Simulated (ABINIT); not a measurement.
# Completion of the band sum in GW: HgS (Cinnabar)

Wanted: gap and time of HgS (Cinnabar) with truncated and completed band sums.

Calculated with ABINIT 10.8.3; PBE and many-body steps on it, plane waves.

## 1. The starting structure

The structure is trigonal, space group P3_221 (No. 154). Conventional cell: a = 4.145 Å, b = 4.145 Å, c = 9.496 Å, α = 90.00°, β = 90.00°, γ = 120.00°. Nearest to Hg lie 2 S at 2.37 Å. Nearest to S lie 2 Hg at 2.37 Å. Farther neighbours and most contacts between anions are not listed.

The cell and positions come from the Crystallography Open Database and are kept as given unless a step says otherwise. Spin-orbit coupling is left out unless a step names it.

## 2. Empty states on the mesh, 3×3×2 mesh, 348 bands

This step: ABINIT 10.8.3; DFT, PBE, plane waves, norm-conserving pseudopotentials.

The sums over transitions need many empty states on a uniform mesh; this step solves for them.

run.abi reads:

```
acell 3*1.0 Angstrom
rprim 
  4.145000000008 -0.000000000002 0.000000000000
  -2.072500000002 3.589675298694 0.000000000000
  0.000000000000 0.000000000000 9.496000000000
ntypat 2
znucl 80 16
natom 6
typat 1 1 1 2 2 2
xred 
  0.719800000000 0.000000000000 0.666666666667
  0.000000000000 0.719800000000 0.333333333333
  0.280200000000 0.280200000000 0.000000000000
  0.488900000000 0.000000000000 0.166666666667
  0.000000000000 0.488900000000 0.833333333333
  0.511100000000 0.511100000000 0.500000000000
pp_dirpath "pseudos"
pseudos "Hg.upf, S.upf"
ecut 29
ngkpt 3 3 2
nshiftk 1
shiftk 0 0 0
kptopt 1
chksymbreak 0
irdden 1
istwfk *1
nband 348
prtvol 0
optdriver 6
gwr_task "HDIAGO"
paral_kgb 0
occopt 1
indata_prefix "in"
outdata_prefix "out"
tmpdata_prefix "tmp"
```

The run is started by

```
$ OMP_NUM_THREADS=1 mpirun -n 16 abinit run.abi > log
```

Output:

```text
.Version 10.8.3 of ABINIT. v10.8.2 released Aug 2026.

 Symmetries : space group P3_2 2 1 (#154); Bravais hP (primitive hexag.)
[... echo of the input left out ...]
== DATASET  1 ==================================================================
-   mpi_nproc: 16, omp_nthreads: 1 (-1 if OMP is not activated)

--- !DatasetInfo
iteration_state: {dtset: 1, }
dimensions: {natom: 6, nkpt: 6, mband: 348, nsppol: 1, nspinor: 1, nspden: 1, mpw: 7195, }
cutoff_energies: {ecut:  29.0, pawecutdg:  -1.0, }
[...]
Direct band gap semiconductor
 Fundamental gap:     1.441 (eV)
   VBM:     5.528 (eV) at k: [ 0.0000E+00,  0.0000E+00,  0.0000E+00]
   CBM:     6.969 (eV) at k: [ 0.0000E+00,  0.0000E+00,  0.0000E+00]
 Direct gap:         1.441 (eV) at k: [ 0.0000E+00,  0.0000E+00,  0.0000E+00]

== END DATASET(S) ==============================================================
================================================================================

 -outvars: echo values of variables after computation  --------
           etotal      0.0000000000E+00
            nband         348
             nkpt           6
          spgroup         154
 [... the other variables as echoed above ...]

 Calculation completed.
```

The job ended after 2.4 min (16 MPI ranks of Arm Neoverse V1, shared host; peak memory 31 GiB; 38 min of CPU time).

This step gave:

```yaml
gap: 1.441 eV
k_of_the_valence_top: 0, 0, 0
k_of_the_conduction_bottom: 0, 0, 0
least_direct_gap: 1.441 eV
k_points_computed: 6
lowest_point_of_the_top_converged_band_above_the_valence_top: 86.8611 eV
```

On this mesh the gap is 1.441 eV.

The density comes from a self-consistent run that is not shown.

## 3. Screening, 3×3×2 mesh, 340 bands, screening to 152.4 eV

The RPA dielectric matrix is built and inverted for each q.

This step: RPA screening on PBE, plane waves, norm-conserving pseudopotentials.

run.abi, as its differences from that of step 2:

```diff
@@ -24,10 +24,11 @@
 chksymbreak 0
-irdden 1
 istwfk *1
-nband 348
-prtvol 0
-optdriver 6
-gwr_task "HDIAGO"
-paral_kgb 0
 occopt 1
+irdwfk 1
+optdriver 3
+nband 340
+ecuteps 5.6
+inclvkb 2
+awtr 1
+symchi 1
 indata_prefix "in"
```

Output:

```text
.Version 10.8.3 of ABINIT. v10.8.2 released Aug 2026.

 Symmetries : space group P3_2 2 1 (#154); Bravais hP (primitive hexag.)
[... echo of the input left out ...]
== DATASET  1 ==================================================================
-   mpi_nproc: 16, omp_nthreads: 1 (-1 if OMP is not activated)

--- !DatasetInfo
iteration_state: {dtset: 1, }
dimensions: {natom: 6, nkpt: 6, mband: 340, nsppol: 1, nspinor: 1, nspden: 1, mpw: 7195, }
cutoff_energies: {ecut:  29.0, pawecutdg:  -1.0, }
electrons: {nelect:   7.80000000E+01, charge:   0.00000000E+00, occopt:   1.00000000E+00, tsmear:   1.00000000E-02, }

 SCREENING: Calculation of the susceptibility and dielectric matrices

 Based on a program developped by R.W. Godby, V. Olevano, G. Onida, and L. Reining.
 Incorporated in ABINIT by V. Olevano, G.-M. Rignanese, and M. Torrent.
.Using double precision arithmetic ; gwpc =  8

[... cell and pseudopotentials left out ...]
--------------------------------------------------------------------------------

 ==== K-mesh for the wavefunctions ====
 Number of points in the irreducible wedge :     6
[... list of points left out ...]
 Together with  6 symmetry operations and time-reversal symmetry
 yields    18 points in the full Brillouin Zone.

 ==== Q-mesh for the screening function ====
 Number of points in the irreducible wedge :     6
[... list of points left out ...]
 Together with  6 symmetry operations and time-reversal symmetry
 yields    18 points in the full Brillouin Zone.

 setmesh: FFT mesh size selected  =    25x   25x   72
          total number of points  =        45000

 vcoul_init : cutoff-mode = AUXILIARY_FUNCTION
 q-points for optical limit:   1
     1)      0.000010    0.000020    0.000030

- screening: taking advantage of time-reversal symmetry
- Maximum band index for partially occupied states nbvw = 39
- Remaining bands to be divided among processors   nbcw = 301
- Number of bands treated by each node ~18

 Number of electrons calculated from density =   78.0000; Expected =   78.0000
 average of density, n =  0.081805
 r_s =    1.4290
 omega_plasma =   27.5895 [eV]

 calculating chi0 at frequencies [eV] :
  1    0.000000E+00    0.000000E+00
  2    0.000000E+00    2.758954E+01

--------------------------------------------------------------------------------
  q-point number  1        q = ( 0.000000, 0.000000, 0.000000) [r.l.u.]
--------------------------------------------------------------------------------
[... chi0 elements left out ...]
 For q-point:  0.000010 0.000020 0.000030
  dielectric constant =   8.5232
  dielectric constant without local fields =   9.9100

  Average fulfillment of the sum rule on Im[epsilon] for q-point    1 :     82.84  [%]
[... wings left out ...]
  q-point number  2        q = ( 0.333333, 0.000000, 0.000000) [r.l.u.]
--------------------------------------------------------------------------------
[... chi0 elements left out ...]
  Average fulfillment of the sum rule on Im[epsilon] for q-point    2 :     83.88  [%]

 [... 4 further q-points ...]
```

It took 2.8 min on 16 MPI ranks; peak memory 6.9 GiB; 44 min of CPU time.

This step gave:

- ε∞ with local fields, on this mesh, along the program's q direction: 8.523
- the same without local fields: 9.91
- plasma frequency: 27.59 eV
- plane waves in the screening matrix: 589

Local fields lower ε∞ by 14 %. On a Γ-centred mesh this coarse the value itself is usually too large, while a short band sum pulls it down.

## 4. 340 bands

The self-energy is evaluated for the states that the input lists, and the levels follow from it, in one-shot runs by the linearised quasiparticle equation.

This step: G0W0 on PBE, plane waves, norm-conserving pseudopotentials.

run.abi, as its differences from that of step 3:

```diff
@@ -27,8 +27,15 @@
 irdwfk 1
-optdriver 3
+optdriver 4
 nband 340
+gwcalctyp 0
+ecutsigx 29
+symsigma 1
+nkptgw 1
+kptgw 
+  0.0000000000 0.0000000000 0.0000000000
+bdgw 
+  38 42
 ecuteps 5.6
-inclvkb 2
-awtr 1
-symchi 1
+irdscr 1
+ppmodel 1
 indata_prefix "in"
```

Output:

```text
.Version 10.8.3 of ABINIT. v10.8.2 released Aug 2026.

 Symmetries : space group P3_2 2 1 (#154); Bravais hP (primitive hexag.)
[... echo of the input left out ...]
== DATASET  1 ==================================================================
-   mpi_nproc: 16, omp_nthreads: 1 (-1 if OMP is not activated)

--- !DatasetInfo
iteration_state: {dtset: 1, }
dimensions: {natom: 6, nkpt: 6, mband: 340, nsppol: 1, nspinor: 1, nspden: 1, mpw: 7195, }
cutoff_energies: {ecut:  29.0, pawecutdg:  -1.0, }
electrons: {nelect:   7.80000000E+01, charge:   0.00000000E+00, occopt:   1.00000000E+00, tsmear:   1.00000000E-02, }

 SIGMA: Calculation of the GW corrections

 Based on a program developped by R.W. Godby, V. Olevano, G. Onida, and L. Reining.
 Incorporated in ABINIT by V. Olevano, G.-M. Rignanese, and M. Torrent.
.Using double precision arithmetic ; gwpc =  8

[... cell and pseudopotentials left out ...]
--------------------------------------------------------------------------------

 ==== K-mesh for the wavefunctions ====
 Number of points in the irreducible wedge :     6
[... list of points left out ...]
 Together with  6 symmetry operations and time-reversal symmetry
 yields    18 points in the full Brillouin Zone.

 ==== Q-mesh for screening function ====
 Number of points in the irreducible wedge :     6
[... list of points left out ...]
 Together with  6 symmetry operations and time-reversal symmetry
 yields    18 points in the full Brillouin Zone.

 vcoul_init : cutoff-mode = AUXILIARY_FUNCTION
 q-points for optical limit:   1
     1)      0.000010    0.000020    0.000030
 setmesh: FFT mesh size selected  =    36x   36x   90
          total number of points  =       116640

 Number of electrons calculated from density =   78.0000; Expected =   78.0000
 average of density, n =  0.081805
 r_s =    1.4290
 omega_plasma =   27.5895 [eV]

 === KS Band Gaps ===
  >>>> For spin  1
   Minimum direct gap =   1.4408 [eV], located at k-point      :   0.0000  0.0000  0.0000
   Fundamental gap    =   1.4408 [eV], Top of valence bands at :   0.0000  0.0000  0.0000
                                       Bottom of conduction at :   0.0000  0.0000  0.0000
 SIGMA fundamental parameters:
 PLASMON POLE MODEL  1
 number of plane-waves for SigmaX                 7195
 number of plane-waves for SigmaC and W            589
 number of plane-waves for wavefunctions          7195
 number of bands                                   340
 number of independent spin polarizations            1
 number of spinorial components                      1
 number of k-points in IBZ                           6
 number of q-points in IBZ                           6
 number of symmetry operations                       6
 number of k-points in BZ                           18
 number of q-points in BZ                           18
 number of frequencies for dSigma/dE                 9
 frequency step for dSigma/dE [eV]                0.25
 number of omega for Sigma on real axis              0
 max omega for Sigma on real axis  [eV]           0.00
 zcut for avoiding poles [eV]                     0.10

 EPSILON^-1 parameters (SCR file):
 dimension of the eps^-1 matrix on file            589
 dimension of the eps^-1 matrix used               589
 number of plane-waves for wavefunctions          7195
 number of bands                                   340
 number of q-points in IBZ                           6
 number of frequencies                               2
 number of real frequencies                          1
 number of imag frequencies                          1

 matrix elements of self-energy operator (all in [eV])

 Perturbative Calculation

--- !SelfEnergy_ee
iteration_state: {dtset: 1, }
kpoint     : [   0.000,    0.000,    0.000, ]
spin       : 1
KS_gap     :    1.441
QP_gap     :    2.306
Delta_QP_KS:    0.866
data: !SigmaeeData |
     Band     E0 <VxcDFT>   SigX SigC(E0)      Z dSigC/dE  Sig(E)    E-E0       E
       38   5.528 -14.925 -17.528   2.029   0.788  -0.269 -15.377  -0.451   5.077
       39   5.528 -14.925 -17.528   2.029   0.788  -0.269 -15.377  -0.451   5.077
       40   6.969 -14.971 -11.802  -2.655   0.805  -0.243 -14.557   0.414   7.383
       41   8.914 -11.785  -7.668  -3.708   0.817  -0.223 -11.451   0.335   9.248
       42   8.914 -11.785  -7.668  -3.708   0.817  -0.223 -11.451   0.335   9.248

== END DATASET(S) ==============================================================
================================================================================

 -outvars: echo values of variables after computation  --------
           etotal      0.0000000000E+00
            nband         340
             nkpt           6
          spgroup         154
 [... the other variables as echoed above ...]

 Calculation completed.
```

Run time: 15 s. Hardware: 16 MPI ranks; peak memory 5 GiB.

Numbers from this step:

| Item | Value |
| --- | --- |
| G0W0 gap on the points computed | 2.306 eV |
| starting gap on the mesh | 1.441 eV |
| k of the valence top | 0, 0, 0 |
| k of the conduction bottom | 0, 0, 0 |
| Z at the valence top | 0.788 |
| Z at the conduction bottom | 0.805 |
| least direct G0W0 gap on the computed points | 2.306 eV |

The gap on the mesh goes from 1.44 eV to 2.31 eV, a correction of +0.87 eV.

## 5. Screening, 3×3×2 mesh, 65 bands, screening to 152.4 eV

This step: RPA screening on PBE, plane waves, norm-conserving pseudopotentials.

run.abi, as its differences from that of step 4:

```diff
@@ -27,15 +27,8 @@
 irdwfk 1
-optdriver 4
-nband 340
-gwcalctyp 0
-ecutsigx 29
-symsigma 1
-nkptgw 1
-kptgw 
-  0.0000000000 0.0000000000 0.0000000000
-bdgw 
-  38 42
+optdriver 3
+nband 65
 ecuteps 5.6
-irdscr 1
-ppmodel 1
+inclvkb 2
+awtr 1
+symchi 1
 indata_prefix "in"
```

Output:

```text
.Version 10.8.3 of ABINIT. v10.8.2 released Aug 2026.

 Symmetries : space group P3_2 2 1 (#154); Bravais hP (primitive hexag.)
[... echo of the input left out ...]
== DATASET  1 ==================================================================
-   mpi_nproc: 16, omp_nthreads: 1 (-1 if OMP is not activated)

--- !DatasetInfo
iteration_state: {dtset: 1, }
dimensions: {natom: 6, nkpt: 6, mband: 65, nsppol: 1, nspinor: 1, nspden: 1, mpw: 7195, }
cutoff_energies: {ecut:  29.0, pawecutdg:  -1.0, }
electrons: {nelect:   7.80000000E+01, charge:   0.00000000E+00, occopt:   1.00000000E+00, tsmear:   1.00000000E-02, }

 SCREENING: Calculation of the susceptibility and dielectric matrices

 Based on a program developped by R.W. Godby, V. Olevano, G. Onida, and L. Reining.
 Incorporated in ABINIT by V. Olevano, G.-M. Rignanese, and M. Torrent.
.Using double precision arithmetic ; gwpc =  8

[... cell and pseudopotentials left out ...]
--------------------------------------------------------------------------------

 ==== K-mesh for the wavefunctions ====
 Number of points in the irreducible wedge :     6
[... list of points left out ...]
 Together with  6 symmetry operations and time-reversal symmetry
 yields    18 points in the full Brillouin Zone.

 ==== Q-mesh for the screening function ====
 Number of points in the irreducible wedge :     6
[... list of points left out ...]
 Together with  6 symmetry operations and time-reversal symmetry
 yields    18 points in the full Brillouin Zone.

 setmesh: FFT mesh size selected  =    25x   25x   72
          total number of points  =        45000

 vcoul_init : cutoff-mode = AUXILIARY_FUNCTION
 q-points for optical limit:   1
     1)      0.000010    0.000020    0.000030

- screening: taking advantage of time-reversal symmetry
- Maximum band index for partially occupied states nbvw = 39
- Remaining bands to be divided among processors   nbcw = 26
- Number of bands treated by each node ~1

 Number of electrons calculated from density =   78.0000; Expected =   78.0000
 average of density, n =  0.081805
 r_s =    1.4290
 omega_plasma =   27.5895 [eV]

 calculating chi0 at frequencies [eV] :
  1    0.000000E+00    0.000000E+00
  2    0.000000E+00    2.758954E+01

--------------------------------------------------------------------------------
  q-point number  1        q = ( 0.000000, 0.000000, 0.000000) [r.l.u.]
--------------------------------------------------------------------------------
[... chi0 elements left out ...]
 For q-point:  0.000010 0.000020 0.000030
  dielectric constant =   8.3176
  dielectric constant without local fields =   9.6129

  Average fulfillment of the sum rule on Im[epsilon] for q-point    1 :     25.25  [%]
[... wings left out ...]
  q-point number  2        q = ( 0.333333, 0.000000, 0.000000) [r.l.u.]
--------------------------------------------------------------------------------
[... chi0 elements left out ...]
  Average fulfillment of the sum rule on Im[epsilon] for q-point    2 :     25.82  [%]

 [... 4 further q-points ...]
```

Elapsed: 21 s, on 16 MPI ranks; peak memory 4.8 GiB; 5.6 min of CPU time.

This step gave:

```
ε∞ with local fields, on this mesh, along the program's q direction : 8.318
the same without local fields                                       : 9.613
plasma frequency                                                    : 27.59 eV
plane waves in the screening matrix                                 : 589
```

(Part 1 of 2 ends here.)

[Paths, hosts, dates, memory and timing lines, banners, echoed tables and standing remarks are left out of the program output.]

[Logs are printed without paths, hosts, clocks, repeated set-up lines and the standing remarks that a program may print on its own settings, such as how far it seeks lower states.]

[Runs of the session that timed out or met a known fault of the program may be left out.]

[Hosts, paths, dates, database ids (printed as entryN), source tags and the programs' standing remarks are cut or masked in the printed files.]

[G0W0 gaps are taken among the corrected bands and points alone; a level outside them can change the order at an edge.]

[Where the unnamed code stands beside ABINIT at settings called matched, ABINIT's density can come from a denser mesh and the files from another edition; pairs whose starting gaps differed by over 0.03 eV were left out, so agreement reads better than it is.]
